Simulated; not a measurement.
# Bands by layer and vacuum level of the (001) face of hcp Be (8-atom slab), part 2 of 2

Wanted: the bands by layer, the work function or ionisation potential, and valence spectra of the (001) face of hcp Be (8-atom slab).

DFT, PBEsol, plane-wave PAW, default files, scalar-relativistic.

So far, work function, upper face (eV): step 3 (relaxing the atoms) 5.43.

### 4. Layer-resolved bands, DOS and potential

The main run: bands along the zone's path, each state's share in the top and middle regions, the DOS and the planar potential.

input.yaml reads:

```yaml
crystal:
  lattice:
    - [2.2853, 0.0, 0.0]
    - [-1.14265, 1.9791278553, 0.0]
    - [0.0, 0.0, 26.5447]
  atoms:
    - { symbol: Be, position: [0.3333333333, 0.6666666667, 0.7367259291] }
    - { symbol: Be, position: [0.6666666667, 0.3333333333, 0.6684055893] }
    - { symbol: Be, position: [0.3333333333, 0.6666666667, 0.6010974207] }
    - { symbol: Be, position: [0.6666666667, 0.3333333333, 0.533756268] }
    - { symbol: Be, position: [0.3333333333, 0.6666666667, 0.466243732] }
    - { symbol: Be, position: [0.6666666667, 0.3333333333, 0.3989025793] }
    - { symbol: Be, position: [0.3333333333, 0.6666666667, 0.3315944107] }
    - { symbol: Be, position: [0.6666666667, 0.3333333333, 0.2632740709] }
kpoints:
  mp_grid: { grid: [18, 18, 1] }
scf:
  occupations: { method: fermi_dirac, width: 0.05 }
  n_extra_bands: 8
hamiltonian:
  xc: pbesol
  pseudopotentials: { kind: paw }
output:
  forces: true
  write_potential: true
  volumetric_format: []
  efg: { contact_densities: true }
  dos:
    projected: true
    de: 0.05
    e_range: [-30, 12]
    method: { smearing: { sigma: 0.15, scheme: gaussian } }
  eigenstates:
    kpoints:
      - [0.33333333, 0.33333333, 0.0]
      - [0.31666667, 0.31666667, 0.0]
      - [0.3, 0.3, 0.0]
      - [0.28333333, 0.28333333, 0.0]
      - [0.26666667, 0.26666667, 0.0]
      - [0.25, 0.25, 0.0]
      # [... 40 more points ...]
      - [0.36666667, 0.26666667, 0.0]
      - [0.35, 0.3, 0.0]
    e_range: [-8.0, 4.0]
    unfold:
      supercell_matrix: [[1, 0, 0], [0, 1, 0], [0, 0, 1]]
      layers:
        axis: 3
        edges: [0.112585, 0.365248, 0.398025, 0.601975, 0.634751, 0.887414]
```

Run with:

```sh
$ dft run input.yaml --threads 4 --pin off --max-ram 10240MiB --backend cpu --events-out ev --progress --plain --runs-dir out
```

Numbers of over 12 decimals in the logs are rounded to 6 here.

What it wrote:

```text
[...]
Crystal: 8 atoms, lattice volume = 120.059 Å³
Basis set: ecut = 420 eV, 2333 PW (Γ), exchange–correlation on 32×32×360 points (8 copies of the dense FFT grid, shifted against one another)
Bands: 16, of which v1, the nominal top of the filled ones, is band 8 counted from 1 (7 counted from 0)
Symmetry: 12 space group operations
[...]
k-points: 37 of 324
[...]
SCF iter   1: F=—  HF=-721.678680 eV  |F-HF|=—  |Δ(HF+E_count)|=         —  Δρ=2.32e-3  dr2=4.07e-2  ethr=1.77e-3  ⟨swp⟩=11.1  Hψ=5965  notcnv=0  defer=22
[...]
SCF iter   6: F=-721.676054 eV  HF=-721.676053 eV  |F-HF|=7.33e-8  |Δ(HF+E_count)|=   4.41e-7  Δρ=7.20e-6  dr2=9.95e-8  ethr=6.25e-10  ⟨swp⟩=16.4  Hψ=5875  notcnv=0
SCF 1 converged in 6 iterations: F = -721.676054 eV  dr2 = 9.95e-8
[...]
SCF converged after 6 iterations
Free energy (F): -721.676054 eV
[...]
Internal energy: -721.662402 eV  (E = F + TS)
E sigma→0 (E₀):  -721.669228 eV
Entropy (-TS):   -0.013651 eV (-1.706 meV/atom)
Fermi energy:    1.563158 eV
[...]
--- Forces (eV/Å), atoms counted from 1 ---
  atom   1  Be    -0.00000000    -0.00000000     0.00093223
  atom   2  Be    -0.00000000     0.00000000    -0.00138389
  atom   3  Be     0.00000000    -0.00000000    -0.00047801
  atom   4  Be     0.00000000     0.00000000    -0.02454677
  atom   5  Be    -0.00000000    -0.00000000     0.02454677
  atom   6  Be     0.00000000     0.00000000     0.00047801
  atom   7  Be     0.00000000    -0.00000000     0.00138389
  atom   8  Be     0.00000000     0.00000000    -0.00093223
  max |Σ_I F_I| component: 5.55e-17 eV/Å
--- PAW observables at the nuclei: V_zz in 10²¹ V/m², potentials from the cell's mean, atoms counted from 1 ---
  atom   1  Be V_zz =    +0.451922   η = 0.0000   by run symmetry: allowed
            electrostatic potential = -236.343254 V   contact ρ = 235.873813 e/Å³
  atom   2  Be V_zz =    +0.037708   η = 0.0000   by run symmetry: allowed
            electrostatic potential = -236.363011 V   contact ρ = 235.811779 e/Å³
  atom   3  Be V_zz =    -0.053450   η = 0.0000   by run symmetry: allowed
            electrostatic potential = -236.075468 V   contact ρ = 235.745282 e/Å³
  atom   4  Be V_zz =    -0.062345   η = 0.0000   by run symmetry: allowed
            electrostatic potential = -235.914948 V   contact ρ = 235.712752 e/Å³
  atom   5  Be V_zz =    -0.062345   η = 0.0000   by run symmetry: allowed
            electrostatic potential = -235.914948 V   contact ρ = 235.712752 e/Å³
  atom   6  Be V_zz =    -0.053450   η = 0.0000   by run symmetry: allowed
            electrostatic potential = -236.075468 V   contact ρ = 235.745282 e/Å³
  atom   7  Be V_zz =    +0.037708   η = 0.0000   by run symmetry: allowed
            electrostatic potential = -236.363011 V   contact ρ = 235.811779 e/Å³
  atom   8  Be V_zz =    +0.451922   η = 0.0000   by run symmetry: allowed
            electrostatic potential = -236.343254 V   contact ρ = 235.873813 e/Å³
--- Band table (eV; the first three rows and the last of 37) ---
  k-point 0: bands = [... 4 lower, -6.0433, -4.7842, -3.4640, -1.0359, -0.8392, 3.9575, 5.5948, 6.5246, ... 4 higher]
  k-point 1: bands = [... 4 lower, -5.9527, -4.6909, -3.3636, -0.9386, -0.7341, 3.9988, 5.6638, 6.6244, ... 4 higher]
  k-point 2: bands = [... 4 lower, -5.6817, -4.4123, -3.0641, -0.6494, -0.4198, 4.1178, 5.8598, 6.9187, ... 4 higher]
  k-point 36: bands = [... 4 lower, 0.7952, 0.7952, 1.0735, 1.1190, 1.1190, 2.1230, 2.4325, 2.4325, ... 4 higher]
```

Wall time 3.3 s (4 threads of Arm Neoverse V2, shared host); peak memory 0.42 GiB.

This step gave:

* zero of energy: Fermi level
* share of occupied states in no projected shell: 0.3583 of the occupied states in the window
* DOS at the Fermi level: 1.567 states/eV/cell
* work function, upper face: 5.425 eV
* work function, lower face: 5.425 eV

A(k,E), total over k along the path and E. Zero: Fermi level.

Ten even steps from '_' (0.0 eV⁻¹) to '@' (6.8 eV⁻¹), each cell a mean:
```
__..::....__________..::::::..____________::==------::::::__
::::::__________________________________............--==::::
....::____..__________________________________________::--..
==----::::..__________________________..________________--==
--**==____....__________________________________________..--
::==__..____::..____________________..::::______________==--
@@==....____..::__________________..::____..__________--::##
##::..__..____::..______________..::______--________--::--%%
--::....__..____--..____________--______....--..::==::::**--
::::::..__..______--::______::--..____..__....==--..::**--::
....__....__..______::======--________..__..::....==**--::..
__::::..__..__..________..__________..__..__--++**==--::..__
__..::..__..__..__________________..__......::----::::::____
____..__..__..__..______________..____........::::::::______
____..::......____..__________....__..__....::::::::________
____..::::..__..____::..__..::..__..__....::::::..__________
______........__..____......____..__......::..______________
______::::......__::__________....__........________________
________::......____::::..::::____..__....::________________
________..::....::______..______::__....::..________________
__________......__::..________::__....::::__________________
__________::......__..::::::..__......::____________________
```
Columns: k along the path (Å⁻¹) from 0 to 4.34; rows upwards: E (eV) from -7.7 to 2.44.

A(k,E), top over k along the path and E. Zero: Fermi level.

Values in eV⁻¹, 12 rows by 16 columns, each cell a mean:
```
0.34 0.33 0.14 0.01 0.01 0.07 0.15 0.12 0.03 0.01 0.07 0.25 0.25 0.25 0.38 0.48
0.71 0.28 0.25 0.11 0.01 0.01 0.01 0.01 0.01 0.01 0.18 0.04 0.02 0.02 0.08 0.74
0.90 0.50 0.21 0.30 0.01 0.01 0.00 0.00 0.01 0.10 0.32 0.03 0.01 0.01 0.03 0.51
0.85 0.22 0.15 0.41 0.18 0.01 0.01 0.01 0.03 0.49 0.21 0.14 0.02 0.03 0.59 1.07
0.37 0.23 0.18 0.06 0.65 0.13 0.02 0.04 0.51 0.31 0.13 0.56 0.63 0.91 0.66 0.57
0.25 0.29 0.19 0.15 0.11 0.81 0.79 0.86 0.41 0.04 0.16 0.23 0.48 0.40 0.61 0.17
0.08 0.36 0.21 0.17 0.07 0.05 0.18 0.09 0.02 0.15 0.20 0.24 0.57 0.60 0.30 0.03
0.01 0.32 0.27 0.18 0.16 0.04 0.02 0.02 0.13 0.14 0.21 0.34 0.42 0.28 0.06 0.01
0.00 0.15 0.27 0.21 0.17 0.18 0.18 0.19 0.12 0.22 0.25 0.33 0.12 0.04 0.01 0.00
0.00 0.04 0.32 0.25 0.20 0.18 0.05 0.09 0.26 0.20 0.29 0.28 0.01 0.01 0.00 0.00
0.00 0.01 0.27 0.31 0.23 0.16 0.29 0.24 0.17 0.26 0.33 0.09 0.00 0.00 0.00 0.00
0.00 0.00 0.07 0.33 0.24 0.27 0.27 0.27 0.22 0.31 0.27 0.01 0.00 0.00 0.00 0.00
```
Columns: k along the path (Å⁻¹) from 0 to 4.34; rows upwards: E (eV) from -7.7 to 2.44.

A(k,E), middle over k along the path and E. Zero: Fermi level.

Ten even steps from '0' (0.00 eV⁻¹) to '9' (3.84 eV⁻¹), each cell a mean:
```
001200000012221000000354443100
111000000000000000001112223411
002000000000000000000000000220
012110000000000000000000000030
122000000000000000000000000011
130000000000000000001000000012
641000000000000000000000000003
821010000000000000000100000029
210001000000000000001000000152
211001000000000000010000001522
110000100000000000000120035321
011000000000000000100025542220
021100010000000001000112222200
001010001000000010000011123000
001100000100000110000012331000
001110000021012100000123100000
000100000001110000001120000000
000210000000000000000100000000
000120000011001000011200000000
000011001000000010101100000000
000011010100000101012000000000
000002001001111010020000000000
```
Columns: k along the path (Å⁻¹) from 0 to 4.34; rows upwards: E (eV) from -7.7 to 2.44.

Peaks of A(k,E) at the labelled points: for each region the eleven nearest the zero at most, each over 6 % of that point's highest, and the highest may be left out; weight and spread sum the levels within three half widths or 0.3 eV, so near peaks share levels. Peaks of the spectral function, the first 40 of 57 rows:

```tsv
point	weight on	E (eV)	A (1/eV)	weight near the peak	rms spread of levels (eV)
K	total	-2	4.121	1	0
K	total	-1.34	4.57	1	0
K	total	-0.9	10.58	4	0.07
K	total	-0.78	10.86	5	0.153
K	total	-0.46	12.01	3	0.021
K	total	0.56	4.633	1	0
K	total	0.86	8.232	2	0
K	total	1.84	4.092	1	0
K	top	-2	0.282	0.063	0
K	top	-1.34	0.961	0.227	0
K	top	-0.46	4.588	1.212	0.02
K	top	0.56	1.444	0.291	0
K	top	0.86	4.029	1	0
K	top	1.84	1.043	0.252	0
K	middle	-2	3.006	0.741	0
K	middle	-1.34	1.644	0.314	0
K	middle	-0.9	8.949	3.031	0.067
K	middle	-0.5	1.779	1.367	0.115
K	middle	0.56	1.53	0.37	0
K	middle	1.84	1.233	0.304	0
Γ	total	-7.6	3.976	1	0
Γ	total	-6.34	3.98	1	0
Γ	total	-5.02	3.974	1	0
Γ	total	-2.6	4.546	2	0.098
Γ	total	-2.4	4.536	2	0.098
Γ	total	2.4	3.963	1	0
Γ	top	-7.6	1.044	0.262	0
Γ	top	-6.34	1.084	0.273	0
Γ	top	-5.02	0.716	0.179	0
Γ	top	-2.6	2.014	0.875	0.098
Γ	top	-2.4	1.957	0.875	0.098
Γ	top	2.4	0.708	0.179	0
Γ	middle	-7.6	1.249	0.314	0
Γ	middle	-6.34	1.083	0.271	0
Γ	middle	-5.02	2.299	0.581	0
Γ	middle	-2.6	0.235	0.122	0.096
Γ	middle	-2.4	0.324	0.122	0.096
Γ	middle	2.4	2.197	0.555	0
M	total	-4.56	4.147	1	0
M	total	-4.08	4.246	1	0
```

The DOS has structure finer than the step of the table below, so its rows give means over 0.5 eV, whole bins alone (the curve runs from -12.6 to 4.88 eV). Peaks (eV: height): total -5.33: 2.22, -4.22: 2.70, -3.12: 2.43, -2.42: 2.75, -1.52: 2.58, -1.02: 2.60, 2.88: 3.15; Be 2s -8.43: 1.35, -7.53: 1.35, -7.03: 1.53, -5.92: 1.56, -5.33: 1.86, -4.22: 1.83, 2.17: 1.46; Be 2p* -3.12: 1.27, -2.42: 1.56, -1.02: 1.81, -0.12: 1.46, 0.47: 1.13, 2.88: 2.16.

* holds the states left over by the projection beside any projected weight of its own. Table of DOS by E, zero at the Fermi level; means over each step; values in states/eV/cell:

```tsv
E (eV)	total	Be 2s	Be 2p*
-11.5	0	0	0
-11.0	0.0383	0.0379	3.4e-4
-10.5	0.257	0.255	0.00271
-10.0	0.473	0.466	0.00637
-9.5	0.637	0.626	0.0113
-9.0	0.807	0.788	0.0180
-8.5	1.02	0.991	0.0310
-8.0	0.944	0.908	0.0358
-7.5	1.21	1.15	0.0625
-7.0	1.35	1.26	0.0863
-6.5	1.32	1.20	0.117
-6.0	1.59	1.41	0.185
-5.5	1.55	1.31	0.234
-5.0	1.78	1.40	0.372
-4.5	1.92	1.38	0.542
-4.0	1.97	1.28	0.693
-3.5	1.77	0.996	0.773
-3.0	1.99	0.954	1.04
-2.5	2.22	0.963	1.25
-2.0	2.08	0.859	1.22
-1.5	2.30	0.827	1.47
-1.0	2.24	0.722	1.52
-0.5	1.55	0.459	1.09
0.0	1.41	0.379	1.03
0.5	1.19	0.224	0.967
1.0	0.565	0.0760	0.489
1.5	0.812	0.0954	0.717
2.0	1.91	0.856	1.06
2.5	2.68	0.858	1.82
3.0	2.94	0.829	2.11
3.5	2.25	0.561	1.69
4.0	1.96	0.491	1.47
4.5	2.30	0.488	1.82
```

Sums over each group's atoms; a table of it gives point samples, which can step over narrow peaks. The DOS of the group by E, zero at the Fermi level; values in states/eV:

```tsv
E (eV)	other layers: Be 2s	middle: Be 2s	layer 2: Be 2s	layer 3: Be 2s	layer 1: Be 2s
-12	0	0	0	0	0
-11	0.00311	0.00856	6.9e-4	0.00236	6.2e-5
-10	0.156	0.148	0.0545	0.0940	0.00732
-9	0.280	0.291	0.129	0.122	0.0280
-8	0.324	0.246	0.147	0.115	0.0616
-7	0.557	0.337	0.206	0.220	0.132
-6	0.559	0.364	0.185	0.215	0.160
-5	0.521	0.337	0.161	0.187	0.173
-4	0.431	0.301	0.138	0.116	0.178
-3	0.397	0.255	0.123	0.0785	0.195
-2	0.314	0.224	0.0814	0.0745	0.158
-1	0.306	0.158	0.113	0.0842	0.109
0	0.166	0.0453	0.0599	0.0362	0.0704
1	0.0224	0.00869	0.0119	0.00288	0.00763
2	0.288	0.390	0.0759	0.162	0.0500
3	0.306	0.197	0.0926	0.112	0.101
4	0.224	0.0702	0.0916	0.0270	0.105
```

This run's widths, added to any smearing of the DOS itself: Gaussian 0.35 eV, Lorentzian 0.1 eV. Table of intensity by binding energy, zero at the Fermi level; values in % of the maximum within 13 eV:

```tsv
binding energy (eV)	21.2 eV	150 eV	1486.7 eV	8047.8 eV = 9251.7 eV
-1	1.17	0.812	0.721	0.711
0	37.5	21.6	18.0	17.6
1	88.6	55.4	47.9	47.0
2	89.0	65.5	58.3	57.4
3	86.4	70.5	64.5	63.8
4	88.3	85.5	82.8	82.4
5	84.3	91.5	91.6	91.5
6	76.9	89.2	90.7	90.7
7	66.8	79.8	82.2	82.3
8	48.9	59.0	61.6	61.8
9	40.2	48.3	51.6	51.8
10	23.4	27.7	30.5	30.7
11	2.94	3.40	3.81	3.85
12	-	0.473	0.498	0.500
```

Maxima picked by a test of local sharpness, so broad peaks and shoulders can be missing; peaks within 0.45 eV of a curve's cut are left out. Valence peaks, by row, the first 40 of 51 rows:

```tsv
photon energy (eV)	binding energy (eV)	height (% of the maximum within 13 eV)	main shell	its share (%)
21.2	9.05	40.5	Be 2s	98.21
21.2	8.4	52.94	Be 2s	97.57
21.2	7.55	60.61	Be 2s	96.22
21.2	7	67.28	Be 2s	95.19
21.2	6	77.19	Be 2s	91.41
21.2	5.2	88.73	Be 2s	86.94
21.2	4.25	99.87	Be 2s	76.2
21.2	3.15	90.07	Be 2s	60.06
21.2	2.35	100	Be 2s	53.46
21.2	1.45	94.56	Be 2p*	54.54
21.2	0.3	64.25	Be 2p*	62.58
150	9.05	48.62	Be 2s	99.77
150	8.4	63.8	Be 2s	99.7
150	7.55	72.5	Be 2s	99.52
150	7	80.41	Be 2s	99.39
150	6.05	89.55	Be 2s	98.91
150	5.25	98.89	Be 2s	98.28
150	4.3	100	Be 2s	96.52
150	3.15	75.47	Be 2s	92.79
150	2.35	76.59	Be 2s	90.81
150	1.55	64.98	Be 2s	88.39
1487	9.05	52.03	Be 2s	99.97
1487	8.4	67.22	Be 2s	99.97
1487	7.55	75.71	Be 2s	99.94
1487	7	82.75	Be 2s	99.93
1487	6.05	91.08	Be 2s	99.87
1487	5.25	100	Be 2s	99.8
1487	4.3	97.94	Be 2s	99.57
1487	3.2	69.06	Be 2s	99.08
1487	2.35	68.22	Be 2s	98.76
1487	1.55	55.95	Be 2s	98.38
8048	9.05	52.32	Be 2s	100
8048	8.4	67.49	Be 2s	99.99
8048	7.55	75.95	Be 2s	99.99
8048	7	82.9	Be 2s	99.99
8048	6.05	91.13	Be 2s	99.98
8048	5.25	100	Be 2s	99.96
8048	4.3	97.61	Be 2s	99.92
8048	3.2	68.31	Be 2s	99.82
8048	2.35	67.25	Be 2s	99.76
```

The planar mean, electrostatic potential oscillates, so the rows of the table below give means over windows of 1.77 Å about each position, cut where the curve ends. Its maxima inside the range that stand out by 2 % of the span (Å: eV): 7.8: -1.01, 9.7: -1.44, 11.5: -1.62, 13.3: -1.63, 15.0: -1.62, 16.8: -1.44, 18.7: -1.01. Its minima: 6.9: -12.0, 8.8: -12.5, 10.6: -12.8, 12.4: -13.0, 14.2: -13.0, 15.9: -12.8, 17.7: -12.5, 19.6: -12.0.

From the Fermi level. Planar mean, electrostatic potential against z; means over each step:

z (Å), planar mean, electrostatic potential (eV) and a bar from the least value:
```
     0.89        5.4 ##############################
     2.66        5.4 ##############################
     4.43        5.3 ##############################
     6.20       -1.8 ############
     7.97       -6.2 ##
     9.74       -6.7 #
    11.51       -6.9 
    13.28       -7.0 
    15.05       -6.9 
    16.82       -6.7 #
    18.59       -6.2 ##
    20.36       -1.8 #############
    22.13        5.3 ##############################
    23.90        5.4 ##############################
    25.67        5.4 ##############################
```

The spectra weight each projected shell by its atomic cross section (Dirac–Hartree–Slater) and angular factor, for unpolarised light with the analyser at 45° from the beam. Broadening, on top of any smearing of the DOS itself: a Gaussian of 0.35 eV and a Lorentzian of 0.1 eV plus 0 times the binding energy (full widths), Fermi edge at 300 K. Each atom is damped by exp[−depth/(λ cos θ)], θ = 0° from the normal, λ from the universal curve. Curves are cut 10 eV under the photon energy, above any shell that the free atom's threshold puts out of reach, or at the lower edge of the window: 11.2 eV at 21.2 eV, 12.7 eV at 150 eV, 12.7 eV at 1486.7 eV, 12.7 eV at 8047.8 eV and 12.7 eV at 9251.7 eV. A star in tables and legends marks shells that hold the states left over by the projection (35.8 % of the filled ones), a stand-in for orbitals that the files don't project on. Dipole terms alone, which is rough above 3 keV; no background, satellites or final-state effects.

Share of each shell in the spectrum's area (%), by photon energy:

```tsv
shell	21.2 eV	150 eV	1486.7 eV	8047.8 eV	9251.7 eV
Be 2s	72.3	95.6	99.5	99.9	99.9
Be 2p*	27.7	4.4	0.5	0.1	0.1
```

Cross sections used, in Mb an electron:

```tsv
shell	21.2 eV	150 eV	1486.7 eV	8047.8 eV	9251.7 eV
Be 2s	0.70	0.021	4.6e-5	2.2e-7	1.4e-7
Be 2p*	0.45	0.0015	3.4e-7	3.2e-10	1.8e-10
```

Regions along c: top from 16.8 to 23.6 Å, middle from 10.6 to 16.0 Å.

States with weight above 0.08 nearest the zero at K of the zone, within the window kept, -7.9 to 2.5 eV (levels that the program groups as degenerate share a row):

```tsv
E (eV)	weight, total	weight, top	weight, middle
-2.01	1.00	0.06	0.74
-1.34	1.00	0.23	0.31
-0.91	2.00	0.01	1.95
-0.77	2.00	0.10	1.08
-0.49	1.00	0.33	0.27
-0.44	2.00	0.88	0.02
0.56	1.00	0.29	0.37
0.87	2.00	1.00	0.00
1.84	1.00	0.25	0.30
```

States with weight above 0.08 nearest the zero at Γ of the zone, within the window kept, -7.9 to 2.5 eV (levels that the program groups as degenerate share a row):

```tsv
E (eV)	weight, total	weight, top	weight, middle
-7.61	1.00	0.26	0.31
-6.35	1.00	0.27	0.27
-5.03	1.00	0.18	0.58
-2.60	1.00	0.45	0.05
-2.40	1.00	0.43	0.07
2.39	1.00	0.18	0.56
```

States with weight above 0.08 nearest the zero at M of the zone, within the window kept, -7.9 to 2.5 eV (levels that the program groups as degenerate share a row):

```tsv
E (eV)	weight, total	weight, top	weight, middle
-4.56	1.00	0.05	0.78
-4.08	1.00	0.17	0.41
-3.56	1.00	0.27	0.36
-3.11	1.00	0.20	0.57
-2.85	1.00	0.13	0.56
-2.82	1.00	0.19	0.38
-1.79	1.00	0.48	0.01
-1.79	1.00	0.48	0.00
2.07	1.00	0.10	0.69
2.09	1.00	0.11	0.62
```

The largest force component on a free atom is 0.001 eV/Å, so the atoms are at rest for these settings too. At the Fermi level the DOS is 1.57 states/eV a cell.

### 5. Results

```yaml
work_function: 5.43 eV
states_held_at_the_top: -0.44 eV at K (44 % on each face); 0.87 eV at K (50 % on each face); -1.79 eV at M (48 % on each face); -1.79 eV at M (48 % on each face)
```

The Fermi level of the (001) face of hcp Be (8-atom slab) lies 5.43 eV below the vacuum. 5 levels of weight over 0.3 between −3.0 and 2.5 eV at the labelled points keep to the outer layers (over 36 % in the top region, under 6 % in the middle), as surface states do (in so thin a slab a quantum-well level with a node in the middle can look the same); of these the nearest to the zero is at -0.44 eV (K). At 21.2 eV the valence spectrum has its highest listed peaks within 10.8 eV at 1.4 eV (Be 2p*), 2.4 eV (Be 2s), 3.1 eV (Be 2s), 4.2 eV (Be 2s) and 5.2 eV (Be 2s). At 1486.7 eV the valence spectrum has its highest listed peaks within 12.2 eV at 4.3 eV (Be 2s), 5.2 eV (Be 2s), 6.0 eV (Be 2s), 7.0 eV (Be 2s) and 7.5 eV (Be 2s). The shell named is the one with most of the intensity, cross sections included, not always the one with most states there. Runs of this task that aren't shown: a run on the same cell and settings as one shown. Small or evenly spaced maxima in the DOS and spectra can be ripples of the k-mesh or the slab's few quantum-well levels. The slab's own atoms span 12.6 Å, so bulk bands appear as a few quantum-well levels, and states of the two faces can mix.

[Logs are printed without paths, hosts, clocks, repeated set-up lines and the standing remarks that a program may print on its own settings, such as how far it seeks lower states.]

[Hosts, paths, dates, database ids (printed as entryN), source tags and the programs' standing remarks are cut or masked in the printed files.]

[Maps of the electrostatic potential energy from the program leave out the sawtooth potential of an applied field or a dipole correction, so their vacuum need not be flat; work functions include it.]
